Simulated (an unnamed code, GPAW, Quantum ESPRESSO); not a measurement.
# The valence band of NiSb as photoemission sees it, part 2 of 3

What would valence photoemission of NiSb look like, and what sets its shape?

unnamed code, Quantum ESPRESSO 7.5 and GPAW 26.7.0; DFT, PBEsol, plane-wave PAW, default files, scalar-relativistic (the session's first sound run).

So far. Step 3 (With spin–orbit coupling): No moment survives the cycle: this start ends non-magnetic. Step 4 (Antiparallel moments): No moment survives the cycle: this start ends non-magnetic.

The database entry behind the starting cell differs from later determinations by our own check (c about 0.3 % short), so it need not match the best structure at ambient conditions.

## Step 5: With LDA

This step: DFT, LDA, plane-wave PAW, default files, scalar-relativistic (unnamed code).

The run is repeated with LDA on the same cell, to see how much the levels hang on the functional.

input.yaml reads:

```yaml
crystal:
  lattice:
    - [3.928, 0.0, 0.0]
    - [-1.964, 3.4017477861, 0.0]
    - [0.0, 0.0, 5.12]
  atoms:
    - { symbol: Sb, position: [0.6666666667, 0.3333333333, 0.75] }
    - { symbol: Sb, position: [0.3333333333, 0.6666666667, 0.25] }
    - { symbol: Ni, position: [0.0, 0.0, 0.5], spin: 1.0 }
    - { symbol: Ni, position: [0.0, 0.0, 0.0], spin: 1.0 }
magnetization:
  spin_polarized: true
kpoints:
  mp_grid: { grid: [12, 12, 8] }
  band_path:
    path:
      - [[0.0, 0.0, 0.0], [0.5, 0.0, 0.0], [0.333333, 0.333333, 0.0], [0.0, 0.0, 0.0], [0.0, 0.0, 0.5], [0.5, 0.0, 0.5], [0.333333, 0.333333, 0.5], [0.0, 0.0, 0.5]]
      - [[0.5, 0.0, 0.5], [0.5, 0.0, 0.0]]
      - [[0.333333, 0.333333, 0.5], [0.333333, 0.333333, 0.0]]
    npoints: 10
scf:
  occupations: { method: fermi_dirac, width: 0.05 }
  n_extra_bands: 12
hamiltonian:
  xc: lda
  pseudopotentials: { kind: paw }
output:
  forces: true
  stress: true
  dos:
    projected: true
    de: 0.05
    e_range: [-36, 12]
    nscf_kmesh: { grid: [18, 18, 12] }
  fatbands: true
```

Command:

```sh
$ dft run input.yaml --threads 4 --pin off --max-ram 8192MiB --backend cpu --events-out ev --progress --plain --runs-dir out
```

Elapsed: 30 s, on 4 threads of Arm Neoverse V2, shared host; peak memory 0.87 GiB; 1.9 min of CPU time.

Numbers from this step:

* free energy: -24219.6498 eV
* energy at zero smearing: -24219.6422 eV
* smearing term TS: 0.01511 eV
* Fermi energy: 14.94 eV
* symmetry operations: 24
* pressure: -5.443 GPa
* share of occupied states in no projected shell: 0.0092 of the occupied states in the window
* DOS at the Fermi level: 1.988 states/eV/cell

The electronic bands at the labelled points (eV, zero at the Fermi level; # counts the bands kept):

```csv
point,up #13,up #14,up #15,up #16,down #13,down #14,down #15,down #16
Γ,-0.01,0.59,0.59,2.51,-0.01,0.59,0.59,2.51
halfway,-1.32,-0.96,-0.32,0.82,-1.32,-0.96,-0.32,0.82
M,-1.59,-1.38,-1.31,-0.39,-1.59,-1.38,-1.31,-0.39
halfway,-1.50,-1.37,-1.32,0.10,-1.50,-1.37,-1.32,0.10
K,-1.35,-1.35,-0.58,-0.58,-1.35,-1.35,-0.58,-0.58
halfway,-1.32,-1.24,-0.39,1.79,-1.32,-1.24,-0.39,1.79
Γ,-0.01,0.59,0.59,2.51,-0.01,0.59,0.59,2.51
halfway,-0.27,1.19,1.19,2.45,-0.27,1.19,1.19,2.45
A,0.20,0.20,2.08,2.08,0.20,0.20,2.08,2.08
halfway,-0.71,-0.71,0.95,0.95,-0.71,-0.71,0.95,0.95
L,-1.79,-1.79,0.22,0.22,-1.79,-1.79,0.22,0.22
halfway,-1.66,-1.66,-0.79,-0.79,-1.66,-1.66,-0.79,-0.79
H,-1.43,-1.43,-1.26,-1.26,-1.43,-1.43,-1.26,-1.26
halfway,-0.76,-0.76,-0.35,-0.35,-0.76,-0.76,-0.35,-0.35
A,0.20,0.20,2.08,2.08,0.20,0.20,2.08,2.08
jump to L,-1.79,-1.79,0.22,0.22,-1.79,-1.79,0.22,0.22
halfway,-1.64,-1.49,-0.96,0.33,-1.64,-1.49,-0.96,0.33
M,-1.59,-1.38,-1.31,-0.39,-1.59,-1.38,-1.31,-0.39
jump to H,-1.43,-1.43,-1.26,-1.26,-1.43,-1.43,-1.26,-1.26
halfway,-1.41,-1.41,-1.05,-1.05,-1.41,-1.41,-1.05,-1.05
K,-1.35,-1.35,-0.58,-0.58,-1.35,-1.35,-0.58,-0.58
```

Of the projections kept (Sb s, Sb p, Ni s, Ni d, not projected), the largest for each band there; the rest of the weight can lie on other orbitals:

| point | up #13 | up #14 | up #15 | up #16 | down #13 | down #14 | down #15 | down #16 |
| --- | --- | --- | --- | --- | --- | --- | --- | --- |
| Γ | Ni d 0.87 | Sb p 0.84 | Sb p 0.84 | Sb p 0.67 | Ni d 0.87 | Sb p 0.84 | Sb p 0.84 | Sb p 0.67 |
| M | Ni d 0.89 | Ni d 0.99 | Ni d 1.00 | Ni d 0.71 | Ni d 0.89 | Ni d 0.99 | Ni d 1.00 | Ni d 0.71 |
| K | Ni d 1.00 | Ni d 1.00 | Ni d 0.50 | Ni d 0.50 | Ni d 1.00 | Ni d 1.00 | Ni d 0.50 | Ni d 0.50 |
| Γ | Ni d 0.87 | Sb p 0.84 | Sb p 0.84 | Sb p 0.67 | Ni d 0.87 | Sb p 0.84 | Sb p 0.84 | Sb p 0.67 |
| A | Sb p 0.48 | Sb p 0.48 | Sb p 0.72 | Sb p 0.72 | Sb p 0.48 | Sb p 0.48 | Sb p 0.72 | Sb p 0.72 |
| L | Ni d 0.92 | Ni d 0.92 | Sb p 0.56 | Sb p 0.56 | Ni d 0.92 | Ni d 0.92 | Sb p 0.56 | Sb p 0.56 |

Simulated valence spectra by photon energy, shown to 13 eV, since a deeper line would dwarf them at some energies; the 100 % can be that line's tail at the edge; this run's widths, added to any smearing of the DOS itself: Gaussian 0.2 eV, Lorentzian 0.1 eV plus 0.08 an eV of depth. The intensity by binding energy, zero at the Fermi level; values in % of the maximum within 13 eV:

```
binding energy (eV)  21.2 eV  40.8 eV  1486.7 eV  9251.7 eV
                 -1     1.37     1.02       1.80       2.20
                  0     16.2     9.83       13.9       25.3
                  1     43.0     34.6       39.3       39.0
                  2     98.2     98.0       98.1       39.8
                  3     70.6     47.1       57.6       71.9
                  4     37.1     17.4       27.3       57.6
                  5     22.1     6.41       15.5       50.0
                  6     17.5     3.61       12.3       46.3
                  7     3.31    0.953       3.83       13.1
                  8     1.49    0.628       3.76       16.7
                  9     2.32     1.25       9.77       62.3
                 10     3.29     1.52       14.1       94.8
                 11     2.05    0.846       9.93       62.6
                 12        -    0.476       6.54       35.9
```

Maxima picked by a test of local sharpness, so broad peaks and shoulders can be missing; peaks within 0.45 eV of a curve's cut are left out. Valence peaks, by row:

```csv
photon energy (eV),binding energy (eV),height (% of the maximum within 13 eV),main shell,its share (%)
21.2,5.35,22.5,Sb 5p,82.15
21.2,2.75,83.23,Ni 3d,64.37
21.2,1.95,100,Ni 3d,92.53
21.2,1.45,75.96,Ni 3d,89.44
40.8,2.75,59.61,Ni 3d,96.58
40.8,1.95,100,Ni 3d,99.43
40.8,1.45,73.62,Ni 3d,99.16
1487,29.05,354.4,Sb 4d,99.98
1487,9.7,14.82,Sb 5s,73.76
1487,2.75,69.98,Ni 3d,78.21
1487,1.95,100,Ni 3d,94.53
1487,1.45,75.3,Ni 3d,92.18
9252,29.05,297,Sb 4d,99.9
9252,9.7,100,Sb 5s,91.66
9252,5.4,53.62,Sb 5p,64.85
9252,3.55,67.46,Sb 5p,74.27
9252,2.8,77.26,Sb 5p,72.12
9252,1.95,40.28,Ni 3d,45.83
9252,1.4,40.51,Sb 5p,36.91
9252,0.25,44.02,Sb 5p,56.74
```

Spectra as before, but with a recipe of its own (widths, and in some runs the light), which changes peak heights and what is resolved: Gaussian 0.2 eV, Lorentzian 0.1 eV plus 0.08 times the binding energy, linear light, analyser at 54.7°, Fermi edge at 20 K; some photon energies differ too.

Side by side:

| quantity | this run | base run | difference |
| --- | --- | --- | --- |
| DOS at the Fermi level (states/eV/cell) | 1.9881 | 1.9584 | 0.0297 |

The starting moments have collapsed: the run ends non-magnetic.

## Step 6: Quantum ESPRESSO: self-consistent run

This step: DFT, PBEsol, plane waves, ultrasoft GBRV pseudopotentials, scalar-relativistic (Quantum ESPRESSO 7.5).

The main run's cell is run in Quantum ESPRESSO, with other potentials, to see which digits hang on the program.

scf.in reads:

```
&control
  calculation = 'scf'
  prefix = 'pes'
  outdir = './tmp'
  pseudo_dir = './pp'
  tprnfor = .true.
  tstress = .true.
/
&system
  ibrav = 0
  nat = 4
  ntyp = 2
  ecutwfc = 40.0
  ecutrho = 200.0
  occupations = 'smearing'
  nbnd = 46
  smearing = 'fd'
  degauss = 0.00367
  nspin = 2
  starting_magnetization(2) = 0.056
/
&electrons
  conv_thr = 4e-09
  mixing_beta = 0.3
  electron_maxstep = 120
/
ATOMIC_SPECIES
Sb 121.7600 sb_pbesol_v1.4.uspp.F.UPF
Ni 58.6934 ni_pbesol_v1.4.uspp.F.UPF
CELL_PARAMETERS angstrom
 3.928000000 0.000000000 0.000000000
 -1.964000000 3.401747786 0.000000000
 0.000000000 0.000000000 5.120000000
ATOMIC_POSITIONS crystal
Sb 0.666666667 0.333333333 0.750000000
Sb 0.333333333 0.666666667 0.250000000
Ni 0.000000000 0.000000000 0.500000000
Ni 0.000000000 0.000000000 0.000000000
K_POINTS automatic
12 12 8 0 0 0
```

Command:

```sh
$ OMP_NUM_THREADS=1 mpirun -n 4 pw.x -nk 4 -in scf.in > scf.out
```

Numbers from this step:

```
free energy  : -14360.2412 eV
Fermi energy : 15.21 eV
pressure     : -3.825 GPa
```

The run ends at a pressure of -3.83 GPa.

## Step 7: Quantum ESPRESSO: denser mesh

The levels for the density of states are solved on the fixed potential, without another SCF cycle.

nscf.in, as its differences from scf.in of step 6:

```diff
@@ -1,3 +1,3 @@
 &control
-  calculation = 'scf'
+  calculation = 'nscf'
   prefix = 'pes'
@@ -5,4 +5,3 @@
   pseudo_dir = './pp'
-  tprnfor = .true.
-  tstress = .true.
+  verbosity = 'high'
 /
@@ -25,2 +24,3 @@
   electron_maxstep = 120
+  diago_full_acc = .true.
 /
@@ -39,2 +39,2 @@
 K_POINTS automatic
-12 12 8 0 0 0
+18 18 10 0 0 0
```

Command:

```sh
$ OMP_NUM_THREADS=1 mpirun -n 4 pw.x -nk 4 -in nscf.in > nscf.out
```

Numbers from this step:

```
Fermi energy : 15.19 eV
```

## Step 8: Projected DOS and spectra

projwfc.x splits the states by atom and shell, which the spectra need, since each shell has its own cross section.

projwfc.in reads:

```
&projwfc
  prefix = 'pes'
  outdir = './tmp'
  filpdos = 'pes'
  ngauss = 0
  degauss = 0.00735
  DeltaE = 0.05
  Emin = -20.81
  Emax = 27.19
/
```

Command:

```sh
$ OMP_NUM_THREADS=1 mpirun -n 4 projwfc.x -nk 4 -in projwfc.in > projwfc.out
```

This step gave:

* share of occupied states in no projected shell: 0.0065 of the occupied states in the window
* DOS at the Fermi level: 2.043 states/eV/cell

Simulated valence spectra by photon energy, shown to 13 eV, since a deeper line would dwarf them at some energies; the 100 % can be that line's tail at the edge; this run's widths, added to any smearing of the DOS itself: Gaussian 0.1 eV, Lorentzian 0.1 eV plus 0.05 an eV of depth. Intensity against binding energy, zero at the Fermi level; values in % of the maximum within 13 eV:

```csv
binding energy (eV),21.2 eV,40.8 eV,1486.7 eV,5950 eV
-1.0,1.15,0.765,1.34,1.60
-0.5,1.98,1.30,2.01,2.42
0.0,17.6,9.05,12.6,20.5
0.5,31.8,18.6,23.6,31.1
1.0,37.9,31.2,35.0,30.4
1.5,58.7,69.1,70.4,36.4
2.0,78.3,97.9,98.0,42.9
2.5,71.4,49.7,56.6,51.0
3.0,90.0,45.5,57.1,71.5
3.5,75.8,28.4,40.7,68.3
4.0,57.4,16.3,27.2,57.0
4.5,43.2,8.97,18.9,50.1
5.0,38.9,6.30,15.9,48.1
5.5,42.6,5.51,16.3,52.9
6.0,35.9,4.24,14.1,48.1
6.5,18.6,2.21,7.91,26.6
7.0,4.96,0.819,3.20,9.76
7.5,2.45,0.548,2.59,8.20
8.0,1.79,0.518,3.05,11.4
8.5,2.05,0.811,5.77,27.0
9.0,3.31,1.50,11.2,57.5
9.5,5.25,2.32,18.0,95.8
10.0,5.12,1.94,16.1,85.3
10.5,4.77,1.48,13.2,68.5
11.0,3.46,1.16,10.7,54.0
11.5,-,0.926,8.78,42.9
12.0,-,0.726,7.18,33.8
12.5,-,0.524,5.55,24.5
```

Maxima picked by a test of local sharpness, so broad peaks and shoulders can be missing; peaks within 0.45 eV of a curve's cut are left out. Valence peaks, by row:

| photon energy (eV) | binding energy (eV) | height (% of the maximum within 13 eV) | main shell | its share (%) |
| --- | --- | --- | --- | --- |
| 21.2 | 9.653 | 5.496 | Sb 5p | 61.18 |
| 21.2 | 5.453 | 42.85 | Sb 5p | 92 |
| 21.2 | 3.553 | 76.23 | Sb 5p | 75.39 |
| 21.2 | 2.803 | 100 | Sb 5p | 59.63 |
| 21.2 | 2.003 | 79.71 | Ni 3d | 85.57 |
| 21.2 | 1.403 | 60.63 | Ni 3d | 79.55 |
| 21.2 | 0.2532 | 33.88 | Sb 5p | 61.87 |
| 40.8 | 2.753 | 58.1 | Ni 3d | 94.12 |
| 40.8 | 2.003 | 100 | Ni 3d | 99.19 |
| 40.8 | 1.403 | 70.98 | Ni 3d | 98.81 |
| 1487 | 29.15 | 614.5 | Sb 4d | 99.98 |
| 1487 | 9.653 | 18.74 | Sb 5s | 79.95 |
| 1487 | 5.403 | 16.47 | Sb 5p | 56.2 |
| 1487 | 3.453 | 40.98 | Ni 3d | 59.58 |
| 1487 | 2.753 | 69.14 | Ni 3d | 75.81 |
| 1487 | 2.003 | 100 | Ni 3d | 95.08 |
| 1487 | 1.403 | 72.32 | Ni 3d | 92.96 |
| 1487 | 0.2532 | 24.44 | Ni 3d | 66.57 |
| 5950 | 29.15 | 611.8 | Sb 4d | 99.95 |
| 5950 | 9.653 | 100 | Sb 5s | 92.32 |
| 5950 | 5.453 | 53.1 | Sb 5p | 65.37 |
| 5950 | 3.553 | 69.12 | Sb 5p | 73.18 |
| 5950 | 2.853 | 76.11 | Sb 5p | 70.24 |
| 5950 | 2.003 | 43.52 | Ni 3d | 62.29 |
| 5950 | 1.403 | 37.35 | Ni 3d | 51.32 |
| 5950 | 0.2532 | 37.31 | Sb 5p | 49.46 |

Spectra as before, but with a recipe of its own (widths, and in some runs the light), which changes peak heights and what is resolved: Gaussian 0.1 eV, Lorentzian 0.1 eV plus 0.05 times the binding energy, linear light, analyser at 0°, Fermi edge at 300 K; some photon energies differ too.

## Step 9: Quantum ESPRESSO: bands

The bands are solved at chosen points on the fixed potential.

bands.in, as its differences from nscf.in of step 7:

```diff
@@ -1,3 +1,3 @@
 &control
-  calculation = 'nscf'
+  calculation = 'bands'
   prefix = 'pes'
@@ -38,3 +38,12 @@
 Ni 0.000000000 0.000000000 0.000000000
-K_POINTS automatic
-18 18 10 0 0 0
+K_POINTS crystal
+93
+ 0.00000000 0.00000000 0.00000000 1
+ 0.05000000 0.00000000 0.00000000 1
+ 0.10000000 0.00000000 0.00000000 1
+ 0.15000000 0.00000000 0.00000000 1
+ 0.20000000 0.00000000 0.00000000 1
+ 0.25000000 0.00000000 0.00000000 1
+ ! [... 85 more points ...]
+ 0.33333300 0.33333300 0.05000000 1
+ 0.33333300 0.33333300 0.00000000 1
```

Command:

```sh
$ OMP_NUM_THREADS=1 mpirun -n 4 pw.x -nk 4 -in bands.in > bands.out
```

Electronic bands along the path, in eV, zero at the Fermi level; # counts the bands kept:

```csv
point,up #13,up #14,up #15,up #16,down #13,down #14,down #15,down #16
Γ,-0.03,0.55,0.55,2.48,-0.03,0.55,0.55,2.48
halfway,-1.34,-1.00,-0.34,0.82,-1.34,-1.00,-0.34,0.82
M,-1.61,-1.40,-1.33,-0.37,-1.61,-1.40,-1.33,-0.37
halfway,-1.52,-1.39,-1.34,0.11,-1.52,-1.39,-1.34,0.11
K,-1.37,-1.37,-0.62,-0.62,-1.37,-1.37,-0.62,-0.62
halfway,-1.34,-1.27,-0.41,1.79,-1.34,-1.27,-0.41,1.79
Γ,-0.03,0.55,0.55,2.48,-0.03,0.55,0.55,2.48
halfway,-0.29,1.17,1.17,2.44,-0.29,1.17,1.17,2.44
A,0.21,0.21,2.07,2.07,0.21,0.21,2.07,2.07
halfway,-0.72,-0.72,0.93,0.93,-0.72,-0.72,0.93,0.93
L,-1.82,-1.82,0.18,0.18,-1.82,-1.82,0.18,0.18
halfway,-1.67,-1.67,-0.81,-0.81,-1.67,-1.67,-0.81,-0.81
H,-1.42,-1.42,-1.29,-1.29,-1.42,-1.42,-1.29,-1.29
halfway,-0.77,-0.77,-0.37,-0.37,-0.77,-0.77,-0.37,-0.37
A,0.21,0.21,2.07,2.07,0.21,0.21,2.07,2.07
jump to L,-1.82,-1.82,0.18,0.18,-1.82,-1.82,0.18,0.18
halfway,-1.65,-1.52,-0.98,0.35,-1.65,-1.52,-0.98,0.35
M,-1.61,-1.40,-1.33,-0.37,-1.61,-1.40,-1.33,-0.37
jump to H,-1.42,-1.42,-1.29,-1.29,-1.42,-1.42,-1.29,-1.29
halfway,-1.42,-1.42,-1.07,-1.07,-1.42,-1.42,-1.07,-1.07
K,-1.37,-1.37,-0.62,-0.62,-1.37,-1.37,-0.62,-0.62
```

Of the bands kept, 8 cross the Fermi level on this path, both spins counted.

## Step 10: The same cell in GPAW

This step: DFT, PBEsol, PAW datasets of GPAW, plane waves, scalar-relativistic (GPAW 26.7.0).

GPAW, with its own PAW datasets and plane waves, is a further check on the main run's cell.

run.py reads:

```python
import json
import numpy as np
from ase import Atoms
from ase.parallel import paropen
from gpaw import GPAW, PW, FermiDirac, Mixer, MixerDif, setup_paths

setup_paths.insert(0, '.')
atoms = Atoms(['Sb', 'Sb', 'Ni', 'Ni'],
              cell=[[3.928, 0.0, 0.0], [-1.964, 3.401748, 0.0], [0.0, 0.0, 5.12]],
              scaled_positions=[[0.666667, 0.333333, 0.75], [0.333333, 0.666667, 0.25], [0.0, 0.0, 0.5], [0.0, 0.0, 0.0]],
              pbc=(True, True, True),
              magmoms=[0.0, 0.0, 1.0, 1.0])
params = dict(mode=PW(420),
              xc='PBEsol',
              kpts={'size': (12, 12, 8), 'gamma': True},
              occupations=FermiDirac(0.05),
              nbands=-12,
              maxiter=200,
              txt='gs.txt',
              mixer=MixerDif(0.05, 8, 80))
atoms.calc = calc = GPAW(**params)
atoms.get_potential_energy()
ef = calc.get_fermi_level()
nk, ns = len(calc.get_ibz_k_points()), calc.get_number_of_spins()
out = dict(free=atoms.get_potential_energy(force_consistent=True), ef=ef, nel=calc.get_number_of_electrons(), cell=atoms.cell[:], frac=atoms.get_scaled_positions(wrap=False),
           eig=[[calc.get_eigenvalues(k, s) for k in range(nk)] for s in range(ns)], forces=atoms.get_forces(apply_constraint=False), moments=atoms.get_magnetic_moments())
dense = calc.fixed_density(kpts={'size': (18, 18, 10), 'gamma': True}, txt='dos.txt')
out['eig_dense'] = [[dense.get_eigenvalues(k, s) for k in range(len(dense.get_ibz_k_points()))] for s in range(ns)]
dos = dense.dos(shift_fermi_level=False)
e = ef + np.arange(-36, 12, 0.05)
out['e'], out['dos'] = e - ef, dos.raw_dos(e, width=0.1)
kpts = [[0.0, 0.0, 0.0], [0.05, 0.0, 0.0], [0.1, 0.0, 0.0], [0.15, 0.0, 0.0], ..., [0.333333, 0.333333, 0.0]]  # list cut here
bands = calc.fixed_density(kpts=kpts, symmetry='off', txt='bands.txt', convergence={'bands': -3})
out['band_e'] = [[bands.get_eigenvalues(k, s) for k in range(len(kpts))] for s in range(ns)]
with paropen('out.json', 'w') as f:
    json.dump(out, f, default=lambda a: a.tolist())
```

Command:

```sh
$ gpaw-setup -f PBEsol Sb > setup.log
$ gpaw-setup -f PBEsol Ni > setup.log
$ OMP_NUM_THREADS=1 mpirun -n 4 gpaw python run.py > run.log
```

Numbers from this step:

```yaml
free_energy: -26.64 eV
fermi_energy: 9.339 eV
absolute_magnetization: 0 μB
dos_at_the_fermi_level: 2.03 states/eV/cell
```

Electronic bands along the path, in eV, zero at the Fermi level; # counts the bands kept:

```csv
point,up #13,up #14,up #15,up #16,down #13,down #14,down #15,down #16
Γ,-0.01,0.50,0.50,2.53,0.00,0.50,0.50,2.53
halfway,-1.35,-1.03,-0.33,0.83,-1.35,-1.03,-0.33,0.83
M,-1.63,-1.42,-1.34,-0.36,-1.63,-1.42,-1.34,-0.36
halfway,-1.54,-1.40,-1.35,0.12,-1.54,-1.40,-1.35,0.12
K,-1.38,-1.38,-0.64,-0.64,-1.38,-1.38,-0.64,-0.64
halfway,-1.35,-1.30,-0.40,1.78,-1.35,-1.30,-0.40,1.78
Γ,-0.01,0.50,0.50,2.53,0.00,0.50,0.50,2.53
halfway,-0.28,1.14,1.14,2.45,-0.28,1.14,1.14,2.45
A,0.20,0.20,2.07,2.07,0.20,0.20,2.07,2.07
halfway,-0.73,-0.73,0.92,0.92,-0.73,-0.73,0.92,0.92
L,-1.85,-1.85,0.17,0.17,-1.85,-1.85,0.17,0.17
halfway,-1.69,-1.69,-0.81,-0.81,-1.69,-1.69,-0.81,-0.81
H,-1.44,-1.44,-1.31,-1.31,-1.44,-1.44,-1.31,-1.31
halfway,-0.78,-0.78,-0.37,-0.37,-0.78,-0.78,-0.37,-0.37
A,0.20,0.20,2.07,2.07,0.20,0.20,2.07,2.07
jump to L,-1.85,-1.85,0.17,0.17,-1.85,-1.85,0.17,0.17
halfway,-1.68,-1.53,-1.00,0.36,-1.68,-1.53,-1.00,0.36
M,-1.63,-1.42,-1.34,-0.36,-1.63,-1.42,-1.34,-0.36
jump to H,-1.44,-1.44,-1.31,-1.31,-1.44,-1.44,-1.31,-1.31
halfway,-1.43,-1.43,-1.08,-1.08,-1.44,-1.43,-1.08,-1.08
K,-1.38,-1.38,-0.64,-0.64,-1.38,-1.38,-0.64,-0.64
```

The DOS has structure finer than the step of the table below, so its rows give means over 0.5 eV, whole bins alone (the curve runs from -14.2 to 6.7 eV). Peaks (eV: height): -9.60: 2.55, -2.90: 9.22, -2.00: 14.1, -1.40: 9.08.

Table of DOS by E, zero at the Fermi level; means over each step:

E (eV), DOS (states/eV/cell) and a bar:
```
    -13.5        0.0 
    -13.0        0.1 
    -12.5        0.4 #
    -12.0        0.5 ##
    -11.5        0.7 ##
    -11.0        0.9 ###
    -10.5        1.2 ###
    -10.0        1.4 ####
     -9.5        1.8 #####
     -9.0        0.8 ##
     -8.5        0.2 #
     -8.0        0.0 
     -7.5        0.0 
     -7.0        0.0 
     -6.5        0.8 ##
     -6.0        1.7 #####
     -5.5        1.8 #####
     -5.0        1.6 #####
     -4.5        1.9 #####
     -4.0        3.1 #########
     -3.5        4.4 #############
     -3.0        7.1 #####################
     -2.5        5.6 #################
     -2.0       10.2 ##############################
     -1.5        7.1 #####################
     -1.0        3.3 ##########
     -0.5        2.3 #######
      0.0        2.2 ######
      0.5        1.8 #####
      1.0        1.7 #####
      1.5        1.7 #####
      2.0        1.5 ####
      2.5        1.6 #####
      3.0        1.4 ####
      3.5        1.3 ####
      4.0        1.4 ####
      4.5        1.8 #####
      5.0        1.9 #####
      5.5        2.2 ######
      6.0        1.6 #####
```

[end of part 2 of 3]

[Logs are printed without paths, hosts, clocks, repeated set-up lines and the standing remarks that a program may print on its own settings, such as how far it seeks lower states.]

[Hosts, paths, dates, database ids (printed as entryN), source tags and the programs' standing remarks are cut or masked in the printed files.]

[Maps of the electrostatic potential energy from the unnamed code leave out the sawtooth potential of an applied field or a dipole correction, so their vacuum need not be flat; work functions include it.]

[Peak lists hold at most the 14 tallest peaks of each spectrum; further lines can be left out.]
